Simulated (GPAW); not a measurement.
Planning a run of GPAW 26.7.0 on RbCl (Fm-3m). The input:

```python
import json
import numpy as np
from gpaw.mpi import world
from gpaw.response.g0w0 import G0W0

gw = G0W0('full.gpw',
    filename='gw',
    kpts=[0],
    bands=(6, 10),
    ecut=105,
    nbands=173,
    integrate_gamma='WS',
    ppa=True,
    xc='rALDA',
    fxc_mode='GWG')
gw.calculate()
res = {mode: {k: v for k, v in r.items() if k != 'sigma_eskwn'}
       for mode, r in gw.all_results.items()}

if world.rank == 0:
    with open('result.json', 'w') as f:
        json.dump(res, f, default=lambda x: x.tolist())
```

```sh
mpirun -n 4 gpaw python run.py
```

The stored states that it reads are on a 4×4×4 mesh. The structure is cubic, space group Fm-3m (No. 225). The conventional cell has a = 6.579 Å, b = 6.579 Å, c = 6.579 Å, α = 90.00°, β = 90.00°, γ = 90.00°. Rb has 6 Cl at 3.29 Å nearest. Nearest to Cl lie 6 Rb at 3.29 Å. Farther neighbours and most contacts between anions are not listed.

Estimate wall time and host memory on 4 MPI ranks of Intel Xeon Platinum 8488C (Sapphire Rapids), shared host.

It took 3 min; on shared hardware allow 91 s to 6.1 min. Peak host memory was 3.0 GiB.

The screening grows as filled bands × empty bands × pairs of k points, times the square of the screening basis for the matrix.

[Paths, hosts, dates, memory and timing lines, banners, echoed tables and standing remarks are left out of the program output.]

[Logs are printed without paths, hosts, clocks, repeated set-up lines and the standing remarks that a program may print on its own settings, such as how far it seeks lower states.]

[Runs of the session that timed out or met a known fault of the program may be left out.]

[Hosts, paths, dates, database ids (printed as entryN), source tags and the programs' standing remarks are cut or masked in the printed files.]
